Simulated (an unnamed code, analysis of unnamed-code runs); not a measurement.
# V_H (site 1) in BeH2 (Ibam), charge +1, part 2 of 2

Aim: the structure, spin and electronic states of V_H (site 1) in BeH2 (Ibam) with charge +1. The model is a cell of 72 host atoms with 1 H taken out.

unnamed code; plane-wave PAW DFT, PBEsol; relaxation and single points of a defect supercell at fixed charge in a uniform background.

So far: Starting point; Relaxation, PBEsol.

## 3. Levels and charges at this geometry

Level of this step: plane-wave PAW DFT, PBEsol; single point of a charged defect supercell on the structure relaxed with PBEsol (unnamed code).

This run also reports how far each state near the gap is spread.

The input, qp1.point/input.yaml:

```yaml
crystal:
  checkpoint: "../qp1.relax_smeared.run"
  host: checkpoint
total_charge: 1
basis:
  ecutwfc: 420
  xc_grid: 2
hamiltonian:
  xc: pbesol
kpoints:
  mp_grid: { grid: [1, 1, 1] }
scf:
  occupations: { method: fermi_dirac, width: 0.01 }
  max_iter: 60
output:
  forces: true
  eigenvalues: true
  charged_corrections:
    epsilon: [3.63, 3.74, 3.59]
    static_epsilon: [4.37, 5.16, 5.26]
    defect_position: [0.751455, 0.40254, 0.338096]
  eigenstates: { localisation: true }
  populations: true
  band_densities: [{ bands: [v1, v1] }, { bands: [c1, c1] }]
  write_density: true
  write_potential: true
  volumetric_format: npy
  elf: true
checkpoint:
  read: "../qp1.relax_smeared.run"
  write: "../qp1.point.run"
  compress: false
  write_wavefunctions: false
  write_every: 100000
```

Launch:

```bash
> dft run input.yaml --threads 4 --pin off --max-ram 7536MiB --backend cpu --events-out ev --progress --plain --runs-dir out
```

Numbers of over 12 decimals in the logs are rounded to 6 here.

The program printed:

```text
[...]
crystal.checkpoint: the structure is that of <dir>, a `relax` run, at its step 12: its result, under pbesol at a charge of 1 e; 71 atoms read, 0 with a starting moment; crystal.structure_sha256 for this input is
[...]
Crystal: 71 atoms, lattice volume = 527.207 Å³
Basis set: ecut = 420 eV, 10305 PW (Γ), exchange–correlation on 160×120×144 points (8 copies of the dense FFT grid, shifted against one another)
Bands: 118, of which v1, the nominal top of the filled ones, is band 47 counted from 1 (46 counted from 0)
Symmetry: 1 space group operations
[...]
k-points: 1
[...]
SCF iter   1: F=—  HF=-2906.200589 eV  |F-HF|=—  |Δ(HF+E_count)|=         —  Δρ=4.65e-7  dr2=1.42e-9  ethr=4.75e-12  ⟨swp⟩=4.0  Hψ=254  notcnv=0
[...]
SCF iter   2: F=-2906.200589 eV  HF=-2906.200589 eV  |F-HF|=5.87e-10  |Δ(HF+E_count)|=  8.62e-10  Δρ=2.69e-7  dr2=4.55e-10  ethr=1.51e-12  ⟨swp⟩=5.0  Hψ=310  notcnv=0
SCF 1 converged in 2 iterations: F = -2906.200589 eV  dr2 = 4.55e-10
[...]
SCF converged after 2 iterations
Free energy (F): -2906.200589 eV
[...]
Internal energy: -2906.200589 eV  (E = F + TS)
E sigma→0 (E₀):  -2906.200589 eV
Fermi energy:    1.338720 eV
[...]
--- Forces (eV/Å), atoms counted from 1 ---
  atom   1  Be    -0.00032961     0.00068318    -0.00226164
  atom   2  Be    -0.00003366     0.00011016    -0.00031193
  [... 1 atom left out ...]
  atom   4  Be     0.00802872    -0.00521477     0.00638934
  [... 7 atoms left out ...]
  atom  12  Be    -0.00073007    -0.00873905    -0.00692066
  [... 19 atoms left out ...]
  atom  32  H     -0.00249554     0.00121509     0.00064448
  [... 6 atoms left out ...]
  atom  39  H     -0.00236655     0.00553530     0.00258472
  [... 6 atoms left out ...]
  atom  46  H     -0.00138972    -0.00027379    -0.00005714
  [... 1 atom left out ...]
  atom  48  H      0.00137956     0.00029429    -0.00063743
  [... 3 atoms left out ...]
  atom  52  H      0.00503153     0.00201223     0.00117291
  [... 5 atoms left out ...]
  atom  58  H     -0.00032942     0.00113868    -0.00193017
  [... 9 atoms left out ...]
  atom  68  H      0.00014979     0.00143420    -0.00029446
  [... 1 atom left out ...]
  atom  70  H      0.00121961     0.00004852    -0.00091339
  [... 1 atom left out ...]
  max |Σ_I F_I| component: 5.56e-6 eV/Å
[...]
F Makov-Payne    = n/a  (the rows are of the electrons' constant alone; dft place-levels tells what screens the charge)
[...]
--- Band table (eV) ---
[...]
--- Löwdin populations: 71 sites ---
  site symbol       q [e]
     0     Be      0.5756
     1     Be      0.5826
  [... 1 atom left out ...]
     3     Be      0.5746
  [... 7 atoms left out ...]
    11     Be      0.5657
  [... 19 atoms left out ...]
    31      H      1.5399
  [... 6 atoms left out ...]
    38      H      1.5508
  [... 6 atoms left out ...]
    45      H      1.5749
  [... 1 atom left out ...]
    47      H      1.5523
  [... 3 atoms left out ...]
    51      H      1.5964
  [... 5 atoms left out ...]
    57      H      1.5770
  [... 9 atoms left out ...]
    67      H      1.5824
  [... 1 atom left out ...]
    69      H      1.5722
  [... 1 atom left out ...]
  spilling = 0.063709 (of n_electrons = 94.000000)
--- Band densities, each state counted as filled ---
  window                                       electrons  max residual (eV)  cut levels
  bands: [v1, v1]                               2.000000             1.3e-9           0
  bands: [c1, c1]                               2.000000             9.2e-6           0
```

It took 1 s on 4 threads of AMD EPYC 9R45, shared host; peak memory 0.73 GiB; 3 s of CPU time.

States next to the filling edge at the first k-point, on the run's own zero (eigenstates.tsv). The participation number counts the atoms that a state is spread over, of 71; bands count from 0.

```
spin  band  energy (eV)  occupation  participation  largest share on  share
both    41       -1.563        2.00           30.1               H53   0.08
both    42       -1.501        2.00           20.5               H34   0.11
both    43       -1.477        2.00           28.1               H56   0.10
both    44       -1.411        2.00           39.4               H42   0.06
both    45       -1.296        2.00           30.7               H43   0.08
both    46       -1.086        2.00           53.0               H70   0.05
both    47        3.763        0.00           24.9              Be12   0.12
both    48        3.831        0.00           45.1               H49   0.05
both    49        4.198        0.00           44.3               Be9   0.06
both    50        4.600        0.00           47.0               H52   0.04
both    51        4.718        0.00           40.2               Be1   0.06
```

Under PBEsol at the zone centre alone, the highest filled state is spread over 53 of 71 atoms, and the lowest empty one, 4.85 eV above it, is spread over 25 of 71 atoms.

Löwdin populations of the atoms near the centre, and their excess over far atoms of the same element, which can also hold differences between inequivalent host sites (the log counts sites from 0):

```
atom  distance from the centre (Å)  electrons  excess
 H32                          2.20      1.540  -0.041
 H48                          2.23      1.552  -0.028
 Be4                          2.26      0.575   0.002
Be12                          2.33      0.566  -0.007
 H52                          2.34      1.596   0.016
 H68                          2.38      1.582   0.002
 H46                          2.41      1.575  -0.006
 H39                          2.45      1.551  -0.030
```

Smooth density of the highest filled band in the bc plane at fractional x = 0.751, through the centre, with atoms of Be and H within 0.45 Å of it.

Ten steps, logarithmic in the rise over the least value, from '_' (0.000 Å⁻³) to '@' (0.071 Å⁻³), each cell a mean:
```
______::==****==::______________--++##**==..____
::::....--++++==..____......____::++####==::__..
======::..::--::______..::::..__..--==++--..__::
++****==::____________..::--::____..::::..__..--
++****++--..______..____..::::..______________::
--======::..____::--==--........__________..____
......::..____..==**##**==..______________::::::
::..____....__..==**####++--__..::::..____::----
--::____::----..::++****++--__::==++==::__..::--
--::....--****++::::====--....==##%%##++::__..::
----::..==**##**--__..::..__..++%%@@@@##==..__::
--====----++**++==..________..==##%%%%##++::__::
==++**++::--====--..__________..==++**++==..__::
==++**++--..::::::..____________..::::::..__..--
====++==::____....__________....::::....::------
----::::..____________________..::::::::--====--
__......________________________........::::::..
--++++==--::..________........________________..
++##%%##**==::..____..::--====--..____________::
++##@@@@##++--..____..--==**##**==::..______..::
--**##%%##**==::____..--==**####++--..________..
..--==++++++--..____..::--==++++--::____________
____........::::..____..::::::..__::::::________
______..--====--::______....____::==++==--..____
```
Columns run along b (8.5 Å), rows up along c (9.6 Å). Atoms in or near the plane, at fractional coordinates: Be at (0.11, 0.43), Be at (0.28, 0.11), H at (0.60, 0.15), H at (0.10, 0.17), H at (0.27, 0.98), H at (0.81, 0.97), H at (0.22, 0.53), H at (0.70, 0.54), H at (0.90, 0.35).

Smooth density of the lowest empty band in the bc plane at fractional x = 0.751, through the centre, with atoms of Be and H within 0.45 Å of it.

Values in units of 1e-2 Å⁻³, 13 rows by 16 columns, each cell a mean:
```
0.0 0.1 0.3 1.0 0.7 0.1 0.0 0.0 0.0 0.0 0.0 0.1 0.1 0.0 0.0 0.0
0.0 0.1 0.4 0.9 0.6 0.1 0.0 0.0 0.0 0.0 0.1 0.3 0.4 0.3 0.1 0.0
0.1 0.1 0.1 0.2 0.2 0.1 0.0 0.0 0.0 0.0 0.1 0.3 0.4 0.4 0.2 0.0
0.6 0.8 0.4 0.0 0.1 0.1 0.0 0.0 0.0 0.0 0.0 0.1 0.2 0.2 0.1 0.1
2.3 2.9 1.8 0.3 0.2 0.6 0.4 0.1 0.0 0.0 0.0 0.0 0.0 0.0 0.1 0.8
6.0 8.6 4.9 0.6 0.7 1.4 0.9 0.3 0.1 0.0 0.0 0.0 0.0 0.0 0.4 2.0
6.3 9.3 3.3 1.3 1.8 1.8 1.1 0.5 0.1 0.0 0.0 0.0 0.0 0.0 0.3 1.8
1.7 1.7 1.1 4.0 3.5 2.2 1.3 0.6 0.2 0.0 0.0 0.0 0.1 0.4 0.3 0.4
0.1 0.1 0.6 2.3 2.9 2.3 1.6 1.0 0.5 0.1 0.0 0.0 0.1 0.6 1.1 0.2
0.1 0.1 0.2 1.2 2.1 2.3 2.1 1.7 1.0 0.3 0.0 0.0 0.0 0.1 0.1 0.0
0.4 1.1 0.4 0.4 1.6 2.1 2.1 1.9 1.3 0.4 0.1 0.2 0.2 0.1 0.0 0.1
0.3 0.6 0.5 0.3 0.4 0.8 0.6 0.4 0.2 0.1 0.6 1.2 0.9 0.4 0.2 0.1
0.1 0.1 0.1 0.1 0.1 0.0 0.0 0.0 0.1 0.1 0.4 0.8 0.7 0.3 0.2 0.1
```
Columns run along b (8.5 Å), rows up along c (9.6 Å). Atoms in or near the plane, at fractional coordinates: Be at (0.11, 0.43), Be at (0.28, 0.11), H at (0.60, 0.15), H at (0.10, 0.17), H at (0.27, 0.98), H at (0.81, 0.97), H at (0.22, 0.53), H at (0.70, 0.54), H at (0.90, 0.35).

Valence density in the bc plane at fractional x = 0.751, through the centre, with atoms of Be and H within 0.45 Å of it. It is the smooth field of the valence electrons, not physical close to the nuclei.

Ten steps, logarithmic in the rise over the least value, from '_' (0.0 e/Å³) to '@' (1.4 e/Å³), each cell a mean:
```
::::--++##%%%%##++--::......::--++##%%%%**==--::
--====++##%%%%##++--::::::::::--==**%%%%##++----
++********####**==--::------------++****++==--==
**####**++++++====----==++++==--::----==------++
##%%##**++============++++**++==::::::::::--==++
**####**++======++******++++++--::......::--==++
++++++++========**######**====--::....::--==++++
++==========++++**##%%##**==--------::::--==++++
==----==++**************++==--==++++==------====
----==++**%%%%##**++++====--==++##%%##++--------
----==++##%%@@%%**==----::--==**%%@@%%**==--::::
--==++++**####**++--::....::--++##%%%%**++--::::
==++********++++--::..__....--==++******++====--
==++******++==--::..______..--====++++********++
++++******++--::..________..::--====++**##%%%%**
**++++++++==::..__________..::------==++%%@@@@##
**++++++==--::..________....::::::::::==**##%%##
********++--::........::::------::....::--++++++
++##%%%%**==----::::::--==****++==::::::::----==
++%%@@@@##**++======--==**%%@@%%**==----::::::--
==**%%%%##**++++++++====**%%@@@@##++======--::::
::==++****++++****++====++**######++++++==--::::
..::--++********++++==----==++********++++==::..
..::--++**####**++==--::::::--==++**####++==::..
```
Columns run along b (8.5 Å), rows up along c (9.6 Å). Atoms in or near the plane, at fractional coordinates: Be at (0.11, 0.43), Be at (0.28, 0.11), H at (0.60, 0.15), H at (0.10, 0.17), H at (0.27, 0.98), H at (0.81, 0.97), H at (0.22, 0.53), H at (0.70, 0.54), H at (0.90, 0.35).

From the caveats of place-levels on the PBEsol run of this state at the zone centre alone, each cut to its opening words:

- charge +1: it parts from the run at its places by a charge that spreads by about 2 Å along one vector (1.1 Å or more is wide), by its potential at epsilon [3.63, 3.74, [...]
- charge +1: its only k-point is the zone centre, where a defect's energies can be off by tenths of an eV or more
- charge +1: its alignment with the host at atomic sites is doubtful: the mean over the far sites moves by +0.3455 eV from their farther parts to their nearer, more than [...]
- charge +1: its alignment with the host at atomic sites is doubtful: the bonds of the host's hydrogens, which are not read, differ in the charged cell from the host's by [...]
- charge +1: the far atoms show a dipole or second moment of the defect's charge, for which the correction takes or leaves out 0.281 eV: further moments aren't read, and [...]
- charge +1: its displacements don't fall off away from the defect: farther atoms stand 0.066 Å off the host's places

## 4. Outcome

| Property | Result |
| --- | --- |
| charge | +1 |
| total moment | none, the run has no spin polarisation |
| energy gained in the first finished relaxation of this state as set up | 2.06 eV, from the randomly displaced start |
| largest displacement from the ideal sites | 0.92 Å |
| atoms nearest to the centre | H 2.20, H 2.23, Be 2.26, Be 2.33, H 2.34, H 2.38, H 2.41 Å |
| highest filled state at the first k-point | spread over 53 of 71 atoms |
| lowest empty state at the first k-point | 4.85 eV above it, spread over 25 of 71 atoms |

In words: At charge +1 the cell relaxes by 2.06 eV from its start (a figure that depends in part on that start) in its first finished relaxation; after the last one (PBEsol) atoms stand up to 0.92 Å from the ideal sites; at the first k-point the highest filled state is spread over 53 of 71 atoms and the lowest empty one lies 4.85 eV above it. place-levels (PBEsol) holds charge +1 at 0 μB, and puts (+1/0) at 3.35 eV above the valence top, with a gap of 4.98 eV. The energy fell by 2.058 eV from the randomly displaced start; against the sites as typed, Be12 ends farthest off, by 0.92 Å, once the mean shift is taken out. Against a neutral run at the same places, place-levels reads the difference in charge as wide (1.96 Å where it is widest against the cell, wide from 1.13 Å); the carrier so read can be that of either run. Limits: sampling at the zone centre alone can move energies of charged and open-shell states by tenths of an eV or more in cells of this size; the images are only 8.0 Å apart; PBEsol makes the gap too small and tends to spread out bound carriers.

[Logs are printed without paths, hosts, clocks, repeated set-up lines and the standing remarks that a program may print on its own settings, such as how far it seeks lower states.]

[Hosts, paths, dates, database ids (printed as entryN), source tags and the programs' standing remarks are cut or masked in the printed files.]

[A defect's name tells the site on which it was built; relaxed atoms can leave that site.]

[For some hosts the program warned that the k-mesh of the response run may be too coarse for force constants and the static dielectric constant; such warnings are not shown here.]
